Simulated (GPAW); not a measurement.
# GaN: convergence and level of theory in optics, part 2 of 2

How far do the settings move the optical read-outs of GaN? The cell comes from an older database entry, whose edges can differ from later determinations, mostly by under a per cent.

GPAW 26.7.0; DFT, PBE, plane-wave PAW (GPAW data sets), scalar-relativistic, RPA, optical limit.

So far. Step 5 (Scissors of 3 eV): ε∞ goes from 5.50 to 4.17 and the main peak goes from 8.11 to 11.1 eV, at about the same cost with the bands' step included (this step alone took 16 s, against 16 s). Step 6 (ALDA kernel): ε∞ goes from 5.50 to 5.68 and the main peak goes from 8.11 to 8.09 eV, at about the same cost with the bands' step included (this step alone took 21 s, against 16 s).

The database entry behind the starting cell differs from later determinations by our own check (about 0.3 % short, ideal inner coordinate), so it need not match the best structure at ambient conditions.

### Step 7. ALDA kernel with scissors of 0.5 eV (continued)

Level of this step: DFT, PBE, plane-wave PAW (GPAW data sets), scalar-relativistic, linear-response TDDFT with the ALDA kernel, optical limit (GPAW).

The runs together, line E ∥ x. Table of Im ε, E ∥ x by photon energy; read off at these points:

| photon energy (eV) | base run | ALDA kernel with scissors of 0.5 eV |
| --- | --- | --- |
| 0.000 | 0 | 0 |
| 0.250 | 0.00845 | 0.00631 |
| 0.500 | 0.0175 | 0.0129 |
| 0.750 | 0.0279 | 0.0200 |
| 1.000 | 0.0410 | 0.0282 |
| 1.250 | 0.0601 | 0.0381 |
| 1.500 | 0.0947 | 0.0512 |
| 1.750 | 0.198 | 0.0706 |
| 2.000 | 0.774 | 0.107 |
| 2.250 | 0.395 | 0.215 |
| 2.500 | 0.909 | 0.805 |
| 2.750 | 1.26 | 0.425 |
| 3.000 | 1.22 | 0.983 |
| 3.250 | 1.64 | 1.33 |
| 3.500 | 1.12 | 1.33 |
| 3.750 | 1.55 | 1.75 |
| 4.000 | 2.33 | 1.22 |
| 4.250 | 1.55 | 1.70 |
| 4.500 | 1.21 | 2.55 |
| 4.750 | 2.44 | 1.69 |
| 5.000 | 3.18 | 1.36 |
| 5.250 | 2.58 | 2.76 |
| 5.500 | 3.95 | 3.53 |
| 5.750 | 5.10 | 2.94 |
| 6.000 | 6.58 | 4.60 |
| 6.250 | 6.07 | 5.79 |
| 6.387 | 6.85 | 6.68 |
| 6.500 | 6.74 | 7.39 |
| 6.750 | 6.49 | 6.72 |
| 7.000 | 6.21 | 7.18 |
| 7.210 | 6.81 | 6.89 |
| 7.250 | 6.76 | 6.90 |
| 7.500 | 5.48 | 6.52 |
| 7.750 | 6.51 | 6.97 |
| 8.000 | 6.98 | 5.67 |
| 8.087 | 7.37 | 5.84 |
| 8.250 | 6.45 | 6.74 |
| 8.500 | 5.20 | 7.10 |
| 8.578 | 5.24 | 7.44 |
| 8.750 | 5.60 | 6.29 |
| 9.000 | 5.27 | 5.16 |
| 9.250 | 4.95 | 5.62 |
| 9.500 | 4.63 | 5.32 |
| 9.750 | 4.29 | 4.99 |
| 10.000 | 3.94 | 4.84 |
| 10.250 | 3.66 | 4.44 |
| 10.500 | 4.00 | 4.00 |
| 10.750 | 3.80 | 3.83 |
| 11.000 | 4.27 | 4.14 |
| 11.250 | 4.62 | 3.97 |
| 11.500 | 4.92 | 4.57 |
| 11.750 | 5.39 | 4.99 |
| 11.788 | 5.45 | 5.10 |
| 12.000 | 5.08 | 5.24 |
| 12.250 | 4.46 | 5.70 |
| 12.500 | 4.15 | 5.18 |
| 12.750 | 3.60 | 4.43 |
| 13.000 | 3.06 | 4.05 |
| 13.250 | 2.75 | 3.47 |
| 13.500 | 2.43 | 2.90 |
| 13.750 | 2.27 | 2.59 |

ε∞ goes from 5.50 to 5.35 and the main peak goes from 8.11 to 8.59 eV, at about the same cost with the bands' step included (this step alone took 21 s, against 16 s). Kernel and scissors change together here, so their effects are mixed.

### Step 8. ALDA kernel with scissors of 1 eV

ALDA on top of RPA lets exchange and correlation respond too.

df.py

```python
from gpaw.response.df import DielectricFunction

df = DielectricFunction('full.gpw', frequencies={'type': 'nonlinear', 'domega0': 0.03, 'omega2': 8},
                        ecut=70,
                        eta=0.12,
                        nbands=35,
                        eshift=1,
                        txt='df.txt')
for direction in ['x', 'z']:
    df.get_dielectric_function(xc='ALDA', direction=direction, filename=f'df_{direction}.csv')
```

The run is started by

```console
$ OMP_NUM_THREADS=1 python df.py
```

Numbers of over 12 decimals in the logs are rounded to 6 here.

Output:

```text
Using integrator: PointIntegrator
NonLinearFrequencyDescriptor(from 0.000 to 49.084 eV, 463 points)
Nonperiodic BCs:  [False False False]
Using integrator: PointIntegrator
NonLinearFrequencyDescriptor(from 0.000 to 49.084 eV, 463 points)
Nonperiodic BCs:  [False False False]

Calculating chi0 body with:
    Ground state adapter containing:
    Number of spins: 1
    Number of kpoints: 1008
    Number of irreducible kpoints: 112
    Number of completely occupied states: 8
    Number of partially occupied states: 8

    Linear response parametrization:
    q_c: [0.0, 0.0, 0.0]
[...]
Calculating chi0 optical extensions with:
    Ground state adapter containing:
    Number of spins: 1
    Number of kpoints: 1008
    Number of irreducible kpoints: 112
    Number of completely occupied states: 8
    Number of partially occupied states: 8

    Linear response parametrization:
    Number of frequency points: 463
    Planewave cutoff: 70.0
    Number of bands: 35
    Number of planewaves: 55
    Broadening (eta): 0.12
Integrating chi0 head and wings.

Symmetries of q_c:
    Direct symmetries (Uq -> q): 6
    Indirect symmetries (TUq -> q): 6
In total 12 allowed symmetries.

112 groups of equivalent kpoints. 88.888889% reduction.

Integral kind: spectral function wings
```

The job ended after 21 s (1 thread of Arm Neoverse V1, shared host; peak memory 0.62 GiB).

Numbers from this step:

```
electronic dielectric constant ε∞, mean over x, y and z (by symmetry where fewer were run) : 5.067
main peak of Im epsilon, first axis                                                        : 9.090 eV
```

The runs together, line E ∥ x. Im ε, E ∥ x against photon energy; read off at these points:

| photon energy (eV) | base run | ALDA kernel with scissors of 1 eV |
| --- | --- | --- |
| 0.000 | 0 | 0 |
| 0.250 | 0.00845 | 0.00470 |
| 0.500 | 0.0175 | 0.00953 |
| 0.750 | 0.0279 | 0.0147 |
| 1.000 | 0.0410 | 0.0203 |
| 1.250 | 0.0601 | 0.0266 |
| 1.500 | 0.0947 | 0.0341 |
| 1.750 | 0.198 | 0.0434 |
| 2.000 | 0.774 | 0.0560 |
| 2.250 | 0.395 | 0.0749 |
| 2.500 | 0.909 | 0.110 |
| 2.750 | 1.26 | 0.218 |
| 3.000 | 1.22 | 0.808 |
| 3.250 | 1.64 | 0.427 |
| 3.500 | 1.12 | 0.985 |
| 3.750 | 1.55 | 1.34 |
| 4.000 | 2.33 | 1.33 |
| 4.250 | 1.55 | 1.76 |
| 4.500 | 1.21 | 1.22 |
| 4.750 | 2.44 | 1.70 |
| 5.000 | 3.18 | 2.54 |
| 5.250 | 2.58 | 1.68 |
| 5.500 | 3.95 | 1.37 |
| 5.750 | 5.10 | 2.76 |
| 6.000 | 6.58 | 3.52 |
| 6.250 | 6.07 | 2.96 |
| 6.387 | 6.85 | 3.71 |
| 6.500 | 6.74 | 4.58 |
| 6.750 | 6.49 | 5.80 |
| 7.000 | 6.21 | 7.35 |
| 7.210 | 6.81 | 6.52 |
| 7.250 | 6.76 | 6.72 |
| 7.381 | 6.04 | 7.39 |
| 7.500 | 5.48 | 7.16 |
| 7.750 | 6.51 | 6.90 |
| 8.000 | 6.98 | 6.55 |
| 8.087 | 7.37 | 6.89 |
| 8.250 | 6.45 | 6.96 |
| 8.500 | 5.20 | 5.67 |
| 8.750 | 5.60 | 6.75 |
| 9.000 | 5.27 | 7.11 |
| 9.088 | 5.31 | 7.43 |
| 9.250 | 4.95 | 6.29 |
| 9.500 | 4.63 | 5.15 |
| 9.750 | 4.29 | 5.60 |
| 10.000 | 3.94 | 5.31 |
| 10.250 | 3.66 | 5.00 |
| 10.500 | 4.00 | 4.84 |
| 10.750 | 3.80 | 4.44 |
| 11.000 | 4.27 | 4.00 |
| 11.250 | 4.62 | 3.81 |
| 11.500 | 4.92 | 4.13 |
| 11.750 | 5.39 | 3.99 |
| 11.788 | 5.45 | 4.09 |
| 12.000 | 5.08 | 4.58 |
| 12.250 | 4.46 | 4.98 |
| 12.500 | 4.15 | 5.23 |
| 12.750 | 3.60 | 5.73 |
| 13.000 | 3.06 | 5.19 |
| 13.250 | 2.75 | 4.44 |
| 13.500 | 2.43 | 4.05 |
| 13.750 | 2.27 | 3.48 |

ε∞ goes from 5.50 to 5.07 and the main peak goes from 8.11 to 9.09 eV, at about the same cost with the bands' step included (this step alone took 21 s, against 16 s). Kernel and scissors change together here, so their effects are mixed.

### Step 9. Runs side by side

Times include the step that made the bands; memory is that of the last step alone.

Times are for 1 thread of Arm Neoverse V1, shared host. The series side by side:

| no. | run | electronic dielectric constant ε∞, mean over x, y and z (by symmetry where fewer were run) | main peak of Im epsilon, first axis (eV) | time | memory (GiB) |
| --- | --- | --- | --- | --- | --- |
| 1 | dielectric function, RPA | 5.502 | 8.110 | 2.3 min | 0.27 |
| 2 | scissors of 2 eV | 4.501 | 10.11 | 2.3 min | 0.27 |
| 3 | scissors of 3 eV | 4.169 | 11.11 | 2.3 min | 0.27 |
| 4 | ALDA kernel | 5.679 | 8.092 | 2.4 min | 0.62 |
| 5 | ALDA kernel with scissors of 0.5 eV | 5.347 | 8.593 | 2.4 min | 0.62 |
| 6 | ALDA kernel with scissors of 1 eV | 5.067 | 9.090 | 2.4 min | 0.62 |

### Step 10. Results

```yaml
electronic_dielectric_constant_eps_infinity_mean_over_x_y_and_z_by_symmetry_where_fewer_were_run_rpa: 5.50
main_peak_of_im_epsilon_first_axis: 8.11 eV
```

ε∞ moves most in “scissors of 3 eV” (-24 %), “scissors of 2 eV” (-18 %) and “ALDA kernel with scissors of 1 eV” (-8 %). On the mesh the gap is 2.02 eV and the least direct gap 2.02 eV. Across the runs of step 9 the electronic dielectric constant ε∞, mean over x, y and z (by symmetry where fewer were run) runs from 4.17 (scissors of 3 eV) to 5.68 (ALDA kernel). In the base spectrum excitons and phonon-assisted transitions are missing; PBE gaps are as a rule too small, which pulls the onset down and ε∞ up. The sum runs over mesh points, so small or evenly spaced maxima can still be ripples of the mesh.

[Machine, clock and banner lines and Python warnings are left out of the logs.]

[Logs are printed without paths, hosts, clocks, repeated set-up lines and the standing remarks that a program may print on its own settings, such as how far it seeks lower states.]

[Hosts, paths, dates, database ids (printed as entryN), source tags and the programs' standing remarks are cut or masked in the printed files.]
